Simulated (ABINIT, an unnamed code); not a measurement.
# SiC (Moissanite 3C): elastic constants by linear response

How stiff is SiC (Moissanite 3C), and how do its ions respond?

Calculated with ABINIT 10.8.3; DFT LDA, scalar-relativistic, plane waves, PseudoDojo norm-conserving pseudopotentials.

**What experiment says.**

“On melting of silicon carbide under pressure” (2012, arxiv:1210.3244) quotes from earlier work for SiC, 3C polytype (zincblende) (single crystals from silicon oxide and carbon black reaction at 2800 K, annealed in air): lattice constant a (a of cubic 3C-SiC starting crystals) 4.357 Å [Starting-material characterisation; no method, uncertainty or temperature given].

“Infrared properties of SiC particles” (1999, arxiv:astro-ph/9903031) quotes from earlier work for SiC, 3C (beta, cubic zinc blende) (literature average; scatter up to 0.2): ε∞ (high-frequency dielectric constant) 6.49 [average of published experimental values; polytype label garbled in the row, 3C inferred …].

“Optical properties of silicon carbide for astrophysical applications I. New laboratory infrared reflectance spectra and optical constants” (2008, arxiv:0803.1210) reports for SiC, 3C (zinc blende), by FTIR reflectance, classical dispersion analysis (high-purity CVD 3C-SiC wafer, 292 K): infrared mode (TO at Gamma) about 797.5 cm⁻¹ [TO position from reflectance band and dispersion fit; imperfect surface polish].

Report form: the programs' logs are mostly left out.

## 1. The starting structure

Symmetry: F-43m, No. 216, cubic system. The conventional cell has a = 4.358 Å, b = 4.358 Å, c = 4.358 Å, α = 90.00°, β = 90.00°, γ = 90.00°. Si has 4 C at 1.89 Å nearest. Nearest to C lie 4 Si at 1.89 Å. Farther neighbours are not listed.

## 2. A probe with smearing

A first run with smearing and empty bands tells whether the crystal has a gap, which decides between fixed occupations and smearing later on.

Input file probe.abi:

```
# ground state
tolvrs 1.0d-08
prtden 1
prtwf 1

# basis, mesh and filling
ecut 46.0
ecutsm 3.0
ngkpt 8 8 8
nshiftk 1
shiftk 0.0 0.0 0.0
istwfk *1
occopt 7
tsmear 0.005
nband 9
nstep 100
diemac 9.0
prtebands 0
prtgsr 0

# cell and atoms
acell 3*1.0 Angstrom
rprim 
    -2.179 0.0 2.179
    0.0 2.179 2.179
    -2.179 2.179 0.0
ntypat 2
znucl 14 6
natom 2
typat 1 2
xred 
    0.0 0.0 0.0
    0.25 0.25 0.25
pp_dirpath "./pseudo"
pseudos "Si.upf, C.upf"
```

Run with:

```
$ OMP_NUM_THREADS=1 mpirun -n 4 abinit probe.abi > probe.log
```

Hardware: 4 MPI ranks of Arm Neoverse V1, shared host.

This step gave:

```yaml
volume_per_atom: 10.35 Å³
pressure: -4.872 GPa
gap_on_the_k_mesh: 1.328 eV
```

A gap of 1.3 eV opens on this mesh, so the crystal is taken as an insulator.

## 3. Relaxation

The harmonic expansion needs vanishing forces, and a free crystal bears no stress, so cell and atoms are brought to rest. Stress is more sensitive to the basis than forces are: the last 3 Ha under the cutoff are smoothed with ecutsm.

Input file relax.abi:

```
# relaxation
ionmov 2
optcell 2
dilatmx 1.08
ntime 40
tolmxf 1.0d-05
tolvrs 1.0d-14
prtwf 0
prtden 0
chksymtnons 0

# basis, mesh and filling
ecut 46.0
ecutsm 3.0
ngkpt 10 10 10
nshiftk 1
shiftk 0.0 0.0 0.0
istwfk *1
occopt 1
nband 4
nstep 100
diemac 9.0
prtebands 0
prtgsr 0

# cell and atoms
acell 3*1.0 Angstrom
rprim 
    -2.179 0.0 2.179
    0.0 2.179 2.179
    -2.179 2.179 0.0
ntypat 2
znucl 14 6
natom 2
typat 1 2
xred 
    0.0 0.0 0.0
    0.25 0.25 0.25
pp_dirpath "./pseudo"
pseudos "Si.upf, C.upf"
```

Run with:

```
$ OMP_NUM_THREADS=1 mpirun -n 4 abinit relax.abi > relax.log
```

Relaxation path:

```tsv
step	energy less that of the first step (eV)	largest force (eV/Å)	volume (Å³)
1	0.0000	0.0000	20.69
2	-0.0063	0.0000	20.38
3	-0.0071	0.0000	20.23
4	-0.0071	0.0000	20.24
```

```tsv
conventional cell, symmetrised	before	after	change
a (Å)	4.358	4.326	-0.7 %
b (Å)	4.358	4.326	-0.7 %
c (Å)	4.358	4.326	-0.7 %
volume (Å³/atom)	10.35	10.12	-2.2 %
```

Final coordinates:

```xyz
2
Lattice="-2.1629 0.0000 2.1629 0.0000 2.1629 2.1629 -2.1629 2.1629 0.0000" Properties=species:S:1:pos:R:3 pbc="T T T"
Si    0.0000    0.0000    0.0000
C    -1.0814    1.0814    1.0814
```

Numbers from this step:

* volume per atom: 10.12 Å³
* pressure: -3.34e-4 GPa

The volume changes by -2.2 % in this run and stands -2.2 % from the first cell.

## 4. Ground state

First-order wavefunctions inherit every error of the ground state, hence the very tight tolvrs. ecutsm smooths the kinetic energy at the cutoff, which the strain response needs since the basis changes with the cell.

Input file gs.abi:

```
# ground state
tolvrs 1.0d-16
prtden 1
prtwf 1

# basis, mesh and filling
ecut 46.0
ecutsm 3.0
ngkpt 12 12 12
nshiftk 1
shiftk 0.0 0.0 0.0
istwfk *1
occopt 1
nband 4
nstep 100
diemac 9.0
prtebands 0
prtgsr 0

# cell and atoms
acell 3*1.0 Angstrom
rprim 
    -2.162860716 0.0 2.162860716
    0.0 2.162860716 2.162860716
    -2.162860716 2.162860716 0.0
ntypat 2
znucl 14 6
natom 2
typat 1 2
xred 
    0.0 0.0 0.0
    0.25 0.25 0.25
pp_dirpath "./pseudo"
pseudos "Si.upf, C.upf"
```

Run with:

```
$ OMP_NUM_THREADS=1 mpirun -n 4 abinit gs.abi > gs.log
```

Numbers from this step:

```
pressure : -0.001532 GPa
```

The cell stands at -0.0015 GPa, close enough for phonons.

## 5. Empty bands

Empty bands on the ground state's density check that the gap assumed so far is there in this cell.

Input file gap.abi:

```
# empty bands on the ground state's density
iscf -2
getden_filepath "gso_DEN"
tolwfr 1.0d-12
nbdbuf 2
prtwf 0

# basis, mesh and filling
ecut 46.0
ecutsm 3.0
ngkpt 12 12 12
nshiftk 1
shiftk 0.0 0.0 0.0
istwfk *1
occopt 1
nband 8
nstep 100
diemac 9.0
prtebands 0
prtgsr 0

# cell and atoms
acell 3*1.0 Angstrom
rprim 
    -2.162860716 0.0 2.162860716
    0.0 2.162860716 2.162860716
    -2.162860716 2.162860716 0.0
ntypat 2
znucl 14 6
natom 2
typat 1 2
xred 
    0.0 0.0 0.0
    0.25 0.25 0.25
pp_dirpath "./pseudo"
pseudos "Si.upf, C.upf"
```

Run with:

```
$ OMP_NUM_THREADS=1 mpirun -n 4 abinit gap.abi > gap.log
```

Read from the output:

```
gap on the k-mesh : 1.311 eV
```

In this cell the gap on the mesh is 1.3 eV, indirect (smallest direct 4.6 eV), so fixed occupations hold.

## 6. Linear response at Γ

The derivative of the wavefunctions by k comes first, since the response to a field is built on it; then the field and the displacements that symmetry doesn't supply are solved at q = 0. Strain perturbations add the elastic and piezoelectric tensors.

It reads the wavefunctions written in step 4.

Input file dfpt_gamma.abi:

```
ndtset 2

# common to the responses
getwfk_filepath "gso_WFK"
kptopt 2
nqpt 1
qpt 0.0 0.0 0.0
asr 0
chneut 0

# d/dk
rfelfd1 2
rfdir1 1 1 1
iscf1 -3
tolwfr1 1.0d-20

# displacements, field, strain
rfphon2 1
rfatpol2 1 2
rfdir2 1 1 1
rfelfd2 3
getddk2 1
rfstrs2 3
tolvrs2 1.0d-10
prtwf2 0

# basis, mesh and filling
ecut 46.0
ecutsm 3.0
ngkpt 12 12 12
nshiftk 1
shiftk 0.0 0.0 0.0
istwfk *1
occopt 1
nband 4
nstep 100
diemac 9.0
prtebands 0
prtgsr 0

# cell and atoms
acell 3*1.0 Angstrom
rprim 
    -2.162860716 0.0 2.162860716
    0.0 2.162860716 2.162860716
    -2.162860716 2.162860716 0.0
ntypat 2
znucl 14 6
natom 2
typat 1 2
xred 
    0.0 0.0 0.0
    0.25 0.25 0.25
pp_dirpath "./pseudo"
pseudos "Si.upf, C.upf"
```

Run with:

```
$ OMP_NUM_THREADS=1 mpirun -n 4 abinit dfpt_gamma.abi > dfpt_gamma.log
```

Read from the output:

```
miss of the charge sum rule                                       : 0.001522 e
largest acoustic frequency at the zone centre before the sum rule : 0.48 cm⁻¹
highest optical zone-centre mode (no LO-TO term)                  : 798.0 cm⁻¹
lowest optical zone-centre mode                                   : 798.0 cm⁻¹
mean high-frequency dielectric constant                           : 6.879
largest Born charge in size (third of the trace)                  : 2.723 e
```

Born charge (rows field, columns displacement), before the sum rule (e), principal values of the symmetric part by kind of site:

```tsv
atom	atoms with these values	low	middle	high	mean
Si1	1	2.72	2.72	2.72	2.72
C2	1	-2.72	-2.72	-2.72	-2.72
```

In full for Si1:

```
2.72 0.00 0.00
0.00 2.72 0.00
0.00 0.00 2.72
```

High-frequency dielectric tensor:

```
6.88 0.00 0.00
0.00 6.88 0.00
0.00 0.00 6.88
```

The acoustic modes at Γ come out as far as 0.5 cm⁻¹ from zero, where they should vanish, a small numerical error; the Born charges miss their sum rule by 0.0015 e, which is good.

## 7. Modes with the sum rule

anaddb reads the merged derivatives, imposes the acoustic sum rule and charge neutrality, and adds the LO-TO term along chosen directions. Relaxed-ion constants follow from the clamped ones, the internal strain and the force constants.

Input file anaddb.abi:

```
ddb_filepath "gamma_DDB"
output_file "anaddb.abo"
outdata_prefix "anaddb"
asr 1
chneut 1
enunit 2
eivec 1
nph1l 1
qph1l 0.0 0.0 0.0 1.0
dieflag 3
nph2l 3
qph2l 
    1.0 0.0 0.0 0.0
    0.0 0.0 1.0 0.0
    1.0 1.0 1.0 0.0
elaflag 3
instrflag 1
piezoflag 3
```

Input file mrgddb.in:

```
gamma_DDB
merged
2
dfpt_gammao_DS2_DDB
gso_DDB
```

Run with:

```
$ mrgddb < mrgddb.in > mrgddb.log
$ OMP_NUM_THREADS=1 anaddb anaddb.abi > anaddb.log
```

Numbers from this step:

```
mean static dielectric constant      : 10.24
highest mode moved by the LO-TO term : 973.8 cm⁻¹
```

No LO-TO term; unit eigenvectors of the mass-weighted matrix, from anaddb's displacements. The modes at Γ (shares of kinetic energy by element, %):

```tsv
mode	frequency (cm⁻¹)	symmetry	Si %	C %
1	0.0	acoustic	70	30
2	0.0	acoustic	70	30
3	0.0	acoustic	70	30
4	798.0	T2	30	70
5	798.0	T2	30	70
6	798.0	T2	30	70
```

Displacements in mode 6 (798.0 cm⁻¹), the largest set to 1:
```
Si1  0.43  0.00  0.00
C2  -1.00  0.00  0.00
```

Trace of the oscillator strength, degenerate modes summed. Lines of the infrared spectrum (strongest = 100):

```tsv
position (cm⁻¹)	lines merged	IR intensity, relative
798	3	100
```

Static dielectric tensor (ions relaxed, fixed cell):

```
10.24  0.00  0.00
 0.00 10.24  0.00
 0.00  0.00 10.24
```

C, clamped ions (GPa):

```
403.4 140.7 140.7   0.0   0.0   0.0
140.7 403.4 140.7   0.0   0.0   0.0
140.7 140.7 403.4   0.0   0.0   0.0
  0.0   0.0   0.0 284.6   0.0   0.0
  0.0   0.0   0.0   0.0 284.6   0.0
  0.0   0.0   0.0   0.0   0.0 284.6
```

C, relaxed ions (GPa):

```
403.4 140.7 140.7   0.0   0.0   0.0
140.7 403.4 140.7   0.0   0.0   0.0
140.7 140.7 403.4   0.0   0.0   0.0
  0.0   0.0   0.0 254.5   0.0   0.0
  0.0   0.0   0.0   0.0 254.5   0.0
  0.0   0.0   0.0   0.0   0.0 254.5
```

Piezoelectric e, clamped ions (C/m²). Tensor:

```tsv
field along	xx	yy	zz	yz	xz	xy
x	0	0	0	0.9052	0	0
y	0	0	0	0	0.9052	0
z	0	0	0	0	0	0.9052
```

Piezoelectric e, relaxed ions (C/m²). Tensor:

```tsv
field along	xx	yy	zz	yz	xz	xy
x	0	0	0	-0.0422	0	0
y	0	0	0	0	-0.0422	0
z	0	0	0	0	0	-0.0422
```

The rule moves no optical mode by more than 0.1 cm⁻¹.

## 8. Finite strains in the unnamed code

Finite strains of the cell give the same constants by another road.

This step: DFT LDA, scalar-relativistic, plane waves, PseudoDojo norm-conserving pseudopotentials (unnamed code).

Input file input.yaml:

```yaml
crystal:
  lattice:
    - [-2.1628607162, 0.0, 2.1628607162]
    - [0.0, 2.1628607162, 2.1628607162]
    - [-2.1628607162, 2.1628607162, 0.0]
  atoms:
    - { symbol: Si, position: [0.0, 0.0, 0.0] }
    - { symbol: C, position: [0.25, 0.25, 0.25] }
kpoints:
  mp_grid: { grid: [12, 12, 12] }
hamiltonian:
  xc: lda
  pseudopotentials: { kind: nc, accuracy: standard }
scf:
  occupations: { method: fixed }
output:
  forces: true
  stress: true
  eigenvalues: true
basis:
  ecutwfc: 1251.724
elastic:
  mode: relaxed_ion
```

Run with:

```
$ dft run input.yaml --threads 4 --pin off --max-ram 8192MiB --backend cpu --events-out ev --progress --plain --runs-dir out
```

Run time: 60 s. Hardware: 4 threads; peak memory 0.58 GiB; 3.8 min of CPU time.

Numbers from this step:

- pressure: -0.001483 GPa

The Voigt bulk modulus by finite strains is 228.2 GPa.

## 9. The two compared

The two runs side by side. Further quantities:

```tsv
quantity	ABINIT	unnamed code
C11 (GPa)	403.4	403.4
C12 (GPa)	140.7	140.7
C13 (GPa)	140.7	140.7
C22 (GPa)	403.4	403.4
C23 (GPa)	140.7	140.7
C33 (GPa)	403.4	403.4
C44 (GPa)	254.5	254.5
C55 (GPa)	254.5	254.5
C66 (GPa)	254.5	254.5
```

## 10. Results

| Property | Result |
| --- | --- |
| space group after relaxation | F-43m |
| volume per atom | 10.1 Å³ |
| highest optical zone-centre mode (no LO-TO term) | 798.0 cm⁻¹ |
| highest mode moved by the LO-TO term | 973.8 cm⁻¹ |
| mean high-frequency dielectric constant | 6.88 |
| largest Born charge in size (third of the trace) | 2.72 e |
| mean static dielectric constant | 10.2 |
| C11, C33, C44, C12 (relaxed ions) | 403.4, 403.4, 254.5, 140.7 GPa |
| imaginary optical modes at the zone centre (no q mesh in this session) | none |

In words: SiC (Moissanite 3C) has a bulk modulus of 228.2 GPa (Voigt mean, relaxed ions). Its largest piezoelectric constant is 0.042 C/m² in size. At the LDA level the optical modes of SiC (Moissanite 3C) at the zone centre (no LO-TO term) lie at 798 cm⁻¹. Along the directions run, the highest mode that the macroscopic field moves lies at 974 cm⁻¹. Lattice motion raises the mean dielectric constant from 6.879 to 10.24. Letting the ions relax under strain lowers the stiffness by up to 30 GPa. Strain response and finite strains agree within 0.0 % of the largest constant. The Lyddane-Sachs-Teller relation holds: (ωLO/ωTO)² is 1.49 and ε₀/ε∞ is 1.49. These are harmonic frequencies at zero temperature: anharmonic shifts and linewidths and thermal expansion are left out.

Calculation against experiment:

```
                         quantity  measured  LDA PseudoDojo norm-conserving, ABINIT
           lattice constant a (Å)     4.357                          4.326 (-0.7 %)
          ε∞ (mean of the tensor)      6.49                           6.88 (+6.0 %)
infrared mode, TO at Gamma (cm⁻¹)     797.5                            798 (+0.1 %)
```

Measured values from arxiv:1210.3244 (2012), arxiv:astro-ph/9903031 (1999) and arxiv:0803.1210 (2008).

**Verdict.** The lattice constant a is off by -0.7 %: fair agreement. The ε∞ is off by +6.0 %: good agreement. The infrared mode is off by +0.1 %: good agreement. The grades are ours: good and fair within 0.7 and 1.5 % for the lattice constant a, 7 and 18 % for the ε∞ and 3 and 7 % for the infrared mode. For lattice constants and infrared mode the calculation has a static lattice, without zero-point motion or thermal expansion (measured at up to 292 K).

[Host names and launcher messages were left out of these logs when they were recorded.]

[Logs are printed without paths, hosts, clocks, repeated set-up lines and the standing remarks that a program may print on its own settings, such as how far it seeks lower states.]

[Hosts, paths, dates, database ids (printed as entryN), source tags and the programs' standing remarks are cut or masked in the printed files.]
